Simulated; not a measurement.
# TbCuGe: unfolded bands

Aim: the bands of TbCuGe unfolded onto the small cell's zone, to see what the superstructure does to them. Spin–orbit coupling is left out of the bands unless a step names it.

Main program and level: unnamed code; DFT, LDA+U, plane-wave PAW, default files, scalar-relativistic.

In doubt: a part-filled 4f shell, where there is one, can sit in one of many states, so energies may not be the lowest and differences between runs may mislead; derivatives with an open 4f shell can jump between states, which bears on forces and vibrations.

### 1. The starting structure

The structure is hexagonal, space group P6_3mc (No. 186). Conventional cell: a = 4.220 Å, b = 4.220 Å, c = 7.389 Å, α = 90.00°, β = 90.00°, γ = 120.00°. Nearest to Tb lie 6 Cu at 2.95 to 3.17 Å and 6 Ge at 2.97 to 3.15 Å. Ge has 3 Cu at 2.46 Å and 6 Tb at 2.97 to 3.15 Å nearest. Nearest to Cu lie 3 Ge at 2.46 Å and 6 Tb at 2.95 to 3.17 Å. Farther neighbours are not listed.

### 2. Effective bands

The supercell folds the bands of 2 small cells together. Projecting each state on the small cell's wave vectors undoes that and gives the initial-state part of what angle-resolved photoemission maps, without matrix elements.

input.yaml reads:

```yaml
crystal:
  lattice:
    - [4.2196951254, 0.0, 0.0]
    - [-2.1098475627, 3.6543631748, 0.0]
    - [0.0, 0.0, 7.38856615]
  atoms:
    - { symbol: Tb, position: [0.0, 0.0, 0.25217883], spin: 6.0 }
    - { symbol: Tb, position: [0.0, 0.0, 0.75217883], spin: 6.0 }
    - { symbol: Ge, position: [0.6666666667, 0.3333333333, 0.98232703] }
    - { symbol: Ge, position: [0.3333333333, 0.6666666667, 0.48232703] }
    - { symbol: Cu, position: [0.3333333333, 0.6666666667, 0.02599314], spin: 0.6 }
    - { symbol: Cu, position: [0.6666666667, 0.3333333333, 0.52599314], spin: 0.6 }
magnetization:
  spin_polarized: true
kpoints:
  mp_grid: { grid: [12, 12, 6] }
  band_path:
    path:
      - [[0.0, 0.0, 0.0], [0.5, 0.0, 0.0], [0.333333, 0.333333, 0.0], [0.0, 0.0, 0.0], [0.0, 0.0, 0.5], [0.5, 0.0, 0.5], [0.333333, 0.333333, 0.5], [0.0, 0.0, 0.5]]
      - [[0.5, 0.0, 0.5], [0.5, 0.0, 0.0]]
      - [[0.333333, 0.333333, 0.5], [0.333333, 0.333333, 0.0]]
    npoints: 5
scf:
  occupations: { method: fermi_dirac, width: 0.05 }
  n_extra_bands: 10
hamiltonian:
  xc: lda
  pseudopotentials: { kind: paw }
  hubbard: [{ species: Tb, l: f, u_eff: 6 }]
output:
  forces: true
  stress: true
  dos:
    projected: true
    de: 0.05
    e_range: [-30, 12]
    nscf_kmesh: { grid: [12, 12, 8] }
  fatbands: true
  eigenstates:
    kpoints:
      - [0.0, 0.0, 0.0]
      - [0.05, 0.0, 0.0]
      - [0.1, 0.0, 0.0]
      - [0.15, 0.0, 0.0]
      - [0.2, 0.0, 0.0]
      - [0.25, 0.0, 0.0]
      # [... 29 more points ...]
      - [0.0, 0.0, -0.2]
      - [0.0, 0.0, -0.1]
    e_range: [-9.0, 4.0]
    unfold: { supercell_matrix: [[1, 0, 0], [0, 1, 0], [0, 0, 2]] }
```

Command:

```bash
$ dft run input.yaml --threads 4 --pin off --max-ram 10240MiB --backend cpu --events-out ev --progress --plain --runs-dir out
```

Numbers of over 12 decimals in the logs are rounded to 6 here.

What it wrote:

```text
Warning: the band count 62 (scf.n_extra_bands) hosts the net moment |M| = 13.2000 μB (N_el = 104) but caps the reachable moment at 2·n_bands − N_el = 20.0000 μB, below the 71 bands that the automatic rule leaves for it — a moment growing past the seed, or the majority channel's smearing tail, pins there with fewer empty majority states than that count leaves; raise or omit scf.n_extra_bands unless the cap is intended
Tb: projections on atomic orbitals take those of the free atom [Kr 4d10] 4f9 5s2 5p6 5d0 6s2, of charge +0.00 (hamiltonian.pseudopotentials.projection_atoms); the dataset's partial waves leave at most 4.5e-4 of an orbital's norm unspanned inside its sphere
Ge: projections on atomic orbitals take those of the free atom [Ar] 3d10 4s2 4p2, of charge +0.00 (hamiltonian.pseudopotentials.projection_atoms); the dataset's partial waves leave at most 1.2e-6 of an orbital's norm unspanned inside its sphere
Cu: projections on atomic orbitals take those of the free atom [Ne] 3s2 3p6 3d10 4s1, of charge +0.00 (hamiltonian.pseudopotentials.projection_atoms); the dataset's partial waves leave at most 2.0e-6 of an orbital's norm unspanned inside its sphere
scf.n_extra_bands = 10 over 52 filled bands (N_el = 104.0): the run solves 62 bands
Engine: dft, aarch64-unknown-linux-gnu
Pseudopotentials: kind: paw
Pseudopotential: Tb, paw, valence charge 19, recommended cutoff 420 eV (normal), Tb.paw
Pseudopotential: Ge, paw, valence charge 14, recommended cutoff 420 eV (normal), Ge.paw
Pseudopotential: Cu, paw, valence charge 19, recommended cutoff 420 eV (normal), Cu.paw
Functional definition: SPW92
  exchange = slater_x
  correlation = pw_c
Crystal: 6 atoms, lattice volume = 113.934 Å³
Basis set: ecut = 420 eV, 2251 PW (Γ)
Bands: 68, of which v1, the nominal top of the filled ones, is band 52 counted from 1 (51 counted from 0)
Symmetry: 12 space group operations
Space group: P63mc (ITA 186), of the structure as read, at distance tolerance 4.8e-5 Å
Magnetic group: BNS 186.203 (UNI 1433), of the structure as read, at distance tolerance 4.8e-5 Å
k-points: 76 of 864 (time reversal used)
Non-local potential: Tb, projectors of the file, l = 0: 3, l = 1: 2, l = 2: 2, l = 3: 3
Non-local potential: Ge, projectors of the file, l = 0: 2, l = 1: 2, l = 2: 3, l = 3: 1
Non-local potential: Cu, projectors of the file, l = 0: 3, l = 1: 2, l = 2: 3, l = 3: 1
PAW form: soft (Blöchl's): semilocal exchange-correlation on the pseudo side does not see the compensation charge
PAW frozen core: Tb, regenerated for the run's functional, and the local potential with it (the file was generated under x = pbe(κ = 0.804, μ = 0.219515), c = pbe(β = 0.066725))
PAW frozen core: Ge, regenerated for the run's functional, and the local potential with it (the file was generated under x = pbe(κ = 0.804, μ = 0.219515), c = pbe(β = 0.066725))
PAW frozen core: Cu, regenerated for the run's functional, and the local potential with it (the file was generated under x = pbe(κ = 0.804, μ = 0.219515), c = pbe(β = 0.066725))
PAW one-centre angular grid: Tb, 590 points (default); XC on 64 Gauss nodes
PAW one-centre angular grid: Ge, 590 points (default); XC on 64 Gauss nodes
PAW one-centre angular grid: Cu, 590 points (default); XC on 64 Gauss nodes
Initial density: superposition of atomic densities (chi_scale 0.1, normalization cell)
Starting moments: Σ|m| = 1.2 μB on 2 of 6 sites
Initial wavefunctions: pseudopotential atomic-orbital guess
Functional: x = slater, c = lda
SCF iter   1: F=—  HF=-41017.049123 eV  |F-HF|=—  |Δ(HF+E_count)|=         —  Δρ=1.53e-1 (↑1.53e-1 ↓1.18e-1)  dr2=5.65e1  dr2_m=1.68e0  M=12.264 μB ∫|m|=12.463 μB  β_m=0.30  ethr=3.10e-3  ⟨swp⟩=5.6  Hψ=33729  notcnv=0  defer=68
preconditioner: auto → Kerker (q_TF=auto, 2.687 Å⁻¹)  [metal: Δε(μ)=0.006 eV  Ē_g=13.201 eV  σ=0.050 eV  W_gap=0.03  n_scr=36 (ndim 8)  ℏωp=31.9 eV  f_vac=0.000  D(μ)=3.24/eV (n_scr^D=22)]
spin=Collinear: Kerker preconditioning applied to the charge; magnetization (m = ρ↑ − ρ↓) channel mixes plain (no charge-response kernel on spin).
SCF iter   2: F=—  HF=-41015.067494 eV  |F-HF|=—  |Δ(HF+E_count)|=    1.98e0  Δρ=8.85e-2 (↑2.40e-2 ↓8.85e-2)  dr2=8.25e0  dr2_m=1.59e0  M=12.082 μB ∫|m|=12.302 μB  β_m=0.28  ethr=3.10e-3  ⟨swp⟩=3.0  Hψ=24288  notcnv=0
SCF iter   3: F=—  HF=-41013.126903 eV  |F-HF|=—  |Δ(HF+E_count)|=    1.94e0  Δρ=4.45e-2 (↑2.73e-2 ↓4.45e-2)  dr2=2.28e0  dr2_m=1.03e0  M=12.109 μB ∫|m|=12.344 μB  β_m=0.33  ethr=3.10e-3  ⟨swp⟩=2.1  Hψ=21949  notcnv=0  defer=1
SCF iter   4: F=—  HF=-41013.312677 eV  |F-HF|=—  |Δ(HF+E_count)|=   1.86e-1  Δρ=1.96e-2 (↑1.72e-2 ↓1.96e-2)  dr2=8.49e-1  dr2_m=2.11e-1  M=12.131 μB ∫|m|=12.364 μB  β_m=0.50  ethr=2.19e-3  ⟨swp⟩=2.1  Hψ=13097  notcnv=0  defer=2
SCF iter   5: F=—  HF=-41013.150977 eV  |F-HF|=—  |Δ(HF+E_count)|=   1.62e-1  Δρ=2.65e-3 (↑2.38e-3 ↓2.65e-3)  dr2=3.19e-2  dr2_m=8.87e-4  M=12.147 μB ∫|m|=12.424 μB  β_m=0.75  ethr=8.16e-4  ⟨swp⟩=3.3  Hψ=18592  notcnv=0  defer=5
SCF iter   6: F=—  HF=-41013.191213 eV  |F-HF|=—  |Δ(HF+E_count)|=   4.02e-2  Δρ=9.12e-4 (↑7.50e-4 ↓9.12e-4)  dr2=3.80e-3  dr2_m=7.59e-5  M=12.144 μB ∫|m|=12.412 μB  β_m=0.78  ethr=3.06e-5  ⟨swp⟩=2.5  Hψ=21359  notcnv=0
SCF iter   7: F=—  HF=-41013.193291 eV  |F-HF|=—  |Δ(HF+E_count)|=   2.08e-3  Δρ=6.84e-4 (↑6.75e-4 ↓6.84e-4)  dr2=1.38e-3  dr2_m=3.72e-5  M=12.140 μB ∫|m|=12.403 μB  β_m=0.75  ethr=3.65e-6  ⟨swp⟩=2.0  Hψ=19458  notcnv=0
SCF iter   8: F=—  HF=-41013.192727 eV  |F-HF|=—  |Δ(HF+E_count)|=   5.64e-4  Δρ=2.82e-4 (↑1.91e-4 ↓2.82e-4)  dr2=2.33e-4  dr2_m=3.44e-6  M=12.140 μB ∫|m|=12.404 μB  β_m=0.88  ethr=1.33e-6  ⟨swp⟩=2.0  Hψ=16352  notcnv=0
SCF iter   9: F=—  HF=-41013.192697 eV  |F-HF|=—  |Δ(HF+E_count)|=   3.09e-5  Δρ=1.77e-4 (↑1.36e-4 ↓1.77e-4)  dr2=1.08e-4  dr2_m=5.55e-7  M=12.140 μB ∫|m|=12.404 μB  β_m=0.94  ethr=2.24e-7  ⟨swp⟩=2.0  Hψ=16138  notcnv=0
Bands: 62, of which v1, the nominal top of the filled ones, is band 52 counted from 1 (51 counted from 0)
Initial density: handed on by an earlier stage of this run
Starting moments: Σ|m| = 1.2 μB on 2 of 6 sites; this step starts from the density that it was given
SCF iter   1: F=—  HF=-41013.214442 eV  |F-HF|=—  |Δ(HF+E_count)|=         —  Δρ=1.73e-2 (↑3.80e-4 ↓1.73e-2)  dr2=5.34e-2  dr2_m=7.92e-2  M=12.126 μB ∫|m|=12.379 μB  ethr=9.62e-7  ⟨swp⟩=8.8  Hψ=54008  notcnv=0  defer=138
iteration 1: the SCF starts in the orbital order of the open f shells that the search before it chose, by its bands or by converging an SCF in each of two, with that order's moments; the next order that was found lies 5 meV higher
preconditioner: auto → Kerker (q_TF=auto, 2.687 Å⁻¹)  [metal: Δε(μ)=0.034 eV  Ē_g=12.620 eV  σ=0.050 eV  W_gap=0.17  n_scr=36 (ndim 8)  ℏωp=31.9 eV  f_vac=0.000  D(μ)=1.32/eV (n_scr^D=2)]
spin=Collinear: Kerker preconditioning applied to the charge; magnetization (m = ρ↑ − ρ↓) channel mixes plain (no charge-response kernel on spin).
SCF iter   2: F=—  HF=-41013.226618 eV  |F-HF|=—  |Δ(HF+E_count)|=   1.22e-2  Δρ=1.55e-3 (↑1.55e-3 ↓1.52e-3)  dr2=6.93e-3  dr2_m=8.07e-5  M=12.125 μB ∫|m|=12.392 μB  β_m=0.30  ethr=9.62e-7  ⟨swp⟩=5.2  Hψ=28285  notcnv=0
SCF iter   3: F=—  HF=-41013.225594 eV  |F-HF|=—  |Δ(HF+E_count)|=   1.02e-3  Δρ=6.62e-4 (↑6.62e-4 ↓3.62e-4)  dr2=4.25e-4  dr2_m=4.48e-5  M=12.124 μB ∫|m|=12.391 μB  β_m=0.28  ethr=9.62e-7  ⟨swp⟩=2.0  Hψ=17962  notcnv=0
SCF iter   4: F=—  HF=-41013.225459 eV  |F-HF|=—  |Δ(HF+E_count)|=   1.35e-4  Δρ=4.11e-4 (↑4.11e-4 ↓2.14e-4)  dr2=2.07e-4  dr2_m=2.79e-5  M=12.124 μB ∫|m|=12.392 μB  β_m=0.52  ethr=4.09e-7  ⟨swp⟩=2.0  Hψ=14039  notcnv=0
SCF iter   5: F=—  HF=-41013.225403 eV  |F-HF|=—  |Δ(HF+E_count)|=   5.58e-5  Δρ=1.15e-4 (↑1.15e-4 ↓6.39e-5)  dr2=1.80e-5  dr2_m=1.31e-6  M=12.124 μB ∫|m|=12.393 μB  β_m=0.57  ethr=1.99e-7  ⟨swp⟩=2.0  Hψ=13068  notcnv=0
SCF iter   6: F=—  HF=-41013.225403 eV  |F-HF|=—  |Δ(HF+E_count)|=   4.53e-7  Δρ=6.73e-5 (↑6.73e-5 ↓5.42e-5)  dr2=9.06e-6  dr2_m=8.58e-8  M=12.124 μB ∫|m|=12.393 μB  β_m=0.72  ethr=1.73e-8  ⟨swp⟩=2.0  Hψ=14683  notcnv=0
SCF iter   7: F=—  HF=-41013.225402 eV  |F-HF|=—  |Δ(HF+E_count)|=   9.30e-7  Δρ=5.90e-6 (↑4.41e-6 ↓5.90e-6)  dr2=7.09e-8  dr2_m=5.13e-9  M=12.124 μB ∫|m|=12.393 μB  β_m=0.85  ethr=9.62e-11  ⟨swp⟩=5.0  Hψ=46506  notcnv=0
SCF iter   8: F=—  HF=-41013.225402 eV  |F-HF|=—  |Δ(HF+E_count)|=   2.46e-7  Δρ=8.09e-6 (↑7.29e-6 ↓8.09e-6)  dr2=1.74e-7  dr2_m=3.54e-9  M=12.124 μB ∫|m|=12.393 μB  β_m=0.93  ethr=6.82e-11  ⟨swp⟩=4.7  Hψ=33754  notcnv=0
SCF iter   9: F=-41013.225402 eV  HF=-41013.225402 eV  |F-HF|=3.24e-8  |Δ(HF+E_count)|=   8.33e-8  Δρ=3.28e-6 (↑2.20e-6 ↓3.28e-6)  dr2=1.31e-8  dr2_m=1.73e-9  M=12.124 μB ∫|m|=12.393 μB  ethr=6.82e-11  ⟨swp⟩=2.5  Hψ=34251  notcnv=0
SCF 1 converged in 9 iterations: F = -41013.225402 eV  dr2 = 1.31e-8
  greatest PAW one-centre occupation: 1.000 electrons in one spin orbital (limit 2), on the Cu atom at site 5 (counted from 0), in its partial waves of l = 0
NSCF: frozen V_eff on 48 k-points
NSCF: frozen V_eff on 95 k-points
[...]
SCF converged after 18 iterations (9 of them in the search for the orbital order of the open f shells)
Magnetization: 12.1244 μB (58.0622 up, 45.9378 down)
Absolute magnetization: 12.3954 μB (∫|ρ↑−ρ↓|, with the PAW one-centre terms)
Spin contamination: 0.0283 ħ² per cell (⟨S²⟩ above its minimum at these occupations)
Per-site moments (μB) at R_I (Å): [(6.042550, 1.218667), (6.042550, 1.218667), (-0.032083, 1.013724), (-0.032083, 1.013724), (-0.014013, 1.013724), (-0.014013, 1.013724)]
Free energy (F): -41013.225402 eV
Harris-Foulkes:  -41013.225402 eV  (|F-HF|=3.24e-8)
Internal energy: -41013.214918 eV  (E = F + TS)
E sigma→0 (E₀):  -41013.220160 eV
Entropy (-TS):   -0.010484 eV (-1.747 meV/atom)
Fermi energy:    13.915003 eV
--- Per-component energies (eV) ---
  E_band       = -1033.370960
  E_kinetic    = 1543.267821
  E_local      = -18926.715085  (includes V_loc(G=0)·N_el)
  E_nonlocal   = 2947.501449
  E_hartree    = 8162.234815
  E_xc         = -711.614329
  E_vxc        = -780.378727  (∫ρ·V_xc dr)
  E_hubbard    = 0.398406  (on-site DFT+U / exact-exchange correction)
  E_vhub       = -47.242348  (the Hubbard potential's part of the band-sum identity)
  E_paw        = -20069.498593  (= ΣΔE_a)
  E_vpaw       = -2094.262159  (= ΣTr[D̂ρ^β])
  E_aug_tail   = 0.001053  (compensation charges beyond the density's cutoff)
  E_ewald      = -13966.360970
  E_core_change = 7.570515  (= ΣΔE_core)
  E_smearing   = -0.010484  (= −TS)
  E_closure    = -0.000000  (closes the sum)
  Σ components = -41013.225402   (vs F -41013.225402, Δ=0.00e0)
--- Forces (eV/Å), atoms counted from 1 ---
  atom   1  Tb     0.00000000    -0.00000000    -0.02177371
  atom   2  Tb    -0.00000000     0.00000000    -0.02177371
  atom   3  Ge    -0.00000000     0.00000000     0.03898787
  atom   4  Ge     0.00000000    -0.00000000     0.03898787
  atom   5  Cu     0.00000000    -0.00000000    -0.01722390
  atom   6  Cu    -0.00000000     0.00000000    -0.01722390
  max |Σ_I F_I| component: 1.95e-5 eV/Å
--- Stress (GPa, compression-positive) ---
       -5.807495       0.000000      -0.000000
        0.000000      -5.807495       0.000000
       -0.000000       0.000000      -5.429340
  P = ⅓ Tr σ = -5.6814 GPa (-56.814 kbar)
--- Band table (eV; the first three rows and the last of 152) ---
  k-point 0 ↑: bands = [... 48 lower, 10.4385, 10.4385, 10.7468, 10.7468, 10.9793, 12.8630, 12.8630, 13.7875, ... 6 higher]
  k-point 1 ↑: bands = [... 48 lower, 10.4524, 10.4524, 10.7173, 10.7173, 11.0672, 12.9519, 12.9519, 13.5681, ... 6 higher]
  k-point 2 ↑: bands = [... 48 lower, 10.4949, 10.4949, 10.6455, 10.6455, 11.3789, 12.8214, 13.2010, 13.2010, ... 6 higher]
  k-point 75 ↓: bands = [... 48 lower, 15.6351, 15.6351, 15.6854, 15.6854, 15.7219, 15.7219, 15.9163, 15.9163, ... 6 higher]
Occupation matrices written to <dir>
```

Wall time 4.6 min (4 threads of Arm Neoverse V1, shared host); peak memory 1.5 GiB; 18 min of CPU time.

Reading the cycles: dr2 is the Hartree energy of the density residual (eV), the measure of convergence; HF is the Harris–Foulkes estimate of the energy, which meets the free energy F at convergence.

Numbers from this step:

| Property | Result |
| --- | --- |
| free energy | -41013.2254 eV |
| energy at zero smearing | -41013.2202 eV |
| smearing term TS | 0.01048 eV |
| Fermi energy | 13.92 eV |
| magnetization | 12.12 μB |
| absolute magnetization | 12.40 μB |
| site moments | 6.043, 6.043, -0.03208, -0.03208, -0.01401, -0.01401 μB |
| symmetry operations | 12 |
| pressure | -5.681 GPa |
| zero of energy | Fermi level |
| share of occupied states in no projected shell | 0.0034 of the occupied states in the window |
| DOS at the Fermi level | 1.070 states/eV/cell |

A(k,E), total, spin up over k along the path and E. Zero: Fermi level.

Ten even steps from '0' (0.1 eV⁻¹) to '9' (8.1 eV⁻¹), each cell a mean:
```
100000011121100111134100000000
100011110011001110023200000000
111001100000111100110110000000
111111000000011111200020000000
111211000000011123000011100000
211010100000112211000001111122
010000100000110000000001112223
000000000001010000100000121210
001110011111100000010001211111
333344445544333322122333344445
333445554444433333333334455555
332211121122233334543333322211
111100001111111111122222110111
000000001110000000001100000001
000000010000000000000000000000
000001000000000000000000000000
000000000000000000000000000000
000000000000000000000000000000
000000000000000000000000000000
222222222222222222222222222222
111122222221111111112222222223
999999999999999999999999999998
```
Columns: k along the path (Å⁻¹) from 0 to 4.56; rows upwards: E (eV) from -8.7 to 1.20.

A(k,E), total, spin dn over k along the path and E. Zero: Fermi level.

Ten even steps from '_' (0.02 eV⁻¹) to '@' (4.97 eV⁻¹), each cell a mean:
```
::....::::..::==::::--==......::------==%%==................
----::....::--..______..--::----::....======..______________
::::::::::::..____________::--::....----..::--______________
....::......____________........::==--..____--::____________
==--------::..________....::--++++--__..____::::::..__..__..
..::........::......____::..::......__________::::::----++++
__....____..::________........______..________..::----------
____......__....____..::....______....________..------::....
....::::......::::..--::--..........__::......::--::....::..
==++++++**######%%@@%%**++++======------====++++**########%%
******####@@@@@@%%%%%%##************************##@@@@@@%%%%
**####**++====++++++++++**####**##%%@@%%######%%##**++++====
========::::::::------================++******++--::::------
______....____..::::::..________________......__..______..::
________........__________________________________..__..____
__________..________________________________________________
____________________________________________________________
____________________________________________________________
____________________________________________________________
____________________________________________________________
__________........__________________________________________
________..::::::::::::..________________................::::
```
Columns: k along the path (Å⁻¹) from 0 to 4.56; rows upwards: E (eV) from -8.7 to 1.20.

The electronic bands at the labelled points (eV, zero at the Fermi level; # counts the bands kept):

```
          point  up #31  up #32  up #33  up #34  down #18  down #19  down #20  down #21
              Γ    0.74    0.74    0.95    1.25      0.24      0.67      0.90      0.90
0.40 of the way   -0.83   -0.42    0.05    1.33     -0.82     -0.69     -0.24      0.38
              M   -1.48   -0.87   -0.28    0.35     -1.52     -1.32     -0.87      0.00
0.40 of the way   -1.59   -1.29    0.53    0.59     -1.90     -1.44     -1.17      0.82
              K   -1.43   -1.43    1.30    1.30     -1.60     -1.27     -1.27      1.51
0.40 of the way   -1.46   -0.90    0.49    0.91     -1.94     -1.32     -0.74      0.85
              Γ    0.74    0.74    0.95    1.25      0.24      0.67      0.90      0.90
0.40 of the way    0.62    0.62    0.74    0.87     -0.31      0.59      0.59      0.78
              A   -0.34   -0.34    1.35    1.35     -0.20     -0.20     -0.20      1.22
0.40 of the way   -0.82   -0.82    0.75    0.75     -1.30     -0.69     -0.69      1.05
              L   -1.03   -1.03    0.13    0.13     -1.59     -0.85     -0.85      0.42
0.60 of the way   -0.98   -0.98    0.23    0.23     -2.33     -0.82     -0.82      0.52
              H   -0.98   -0.98    0.28    0.28     -2.67     -0.83     -0.83      0.56
0.60 of the way   -0.91   -0.91    0.95    0.95     -1.52     -0.77     -0.77      1.19
              A   -0.34   -0.34    1.35    1.35     -0.20     -0.20     -0.20      1.22
      jump to L   -1.03   -1.03    0.13    0.13     -1.59     -0.85     -0.85      0.42
0.60 of the way   -1.37   -1.07   -0.18    0.26     -1.24     -1.21     -1.03      0.11
              M   -1.48   -0.87   -0.28    0.35     -1.52     -1.32     -0.87      0.00
      jump to H   -0.98   -0.98    0.28    0.28     -2.67     -0.83     -0.83      0.56
0.40 of the way   -1.17   -1.17    0.59    0.59     -2.12     -1.01     -1.01      0.88
              K   -1.43   -1.43    1.30    1.30     -1.60     -1.27     -1.27      1.51
```

Of the projections kept (Tb s, Tb d, Tb f, Ge s, Ge p, Cu s, Cu d, not projected), the largest for each band there; the rest of the weight can lie on other orbitals:

```
point     up #31     up #32     up #33     up #34   down #18   down #19   down #20   down #21
    Γ  Tb d 0.84  Tb d 0.84  Ge p 0.86  Tb d 0.46  Tb d 0.75  Ge p 0.53  Ge p 0.43  Ge p 0.43
    M  Ge p 0.63  Ge p 0.86  Tb d 0.57  Tb d 0.78  Tb d 0.46  Ge p 0.66  Ge p 0.81  Tb d 0.58
    K  Ge p 0.42  Ge p 0.42  Tb d 0.82  Tb d 0.82  Ge p 0.88  Ge p 0.45  Ge p 0.45  Tb f 0.46
    Γ  Tb d 0.84  Tb d 0.84  Ge p 0.86  Tb d 0.46  Tb d 0.75  Ge p 0.53  Ge p 0.43  Ge p 0.43
    A  Tb d 0.51  Tb d 0.51  Tb d 0.44  Tb d 0.44  Tb d 0.43  Tb d 0.43  Tb d 0.43  Tb f 0.46
    L  Ge p 0.48  Ge p 0.48  Tb d 0.62  Tb d 0.62  Ge p 0.55  Ge p 0.52  Ge p 0.52  Tb d 0.62
```

(Part 1 of 3 ends here.)

[Logs are printed without paths, hosts, clocks, repeated set-up lines and the standing remarks that a program may print on its own settings, such as how far it seeks lower states.]

[Hosts, paths, dates, database ids (printed as entryN), source tags and the programs' standing remarks are cut or masked in the printed files.]

[Maps of the electrostatic potential energy from the program leave out the sawtooth potential of an applied field or a dipole correction, so their vacuum need not be flat; work functions include it.]
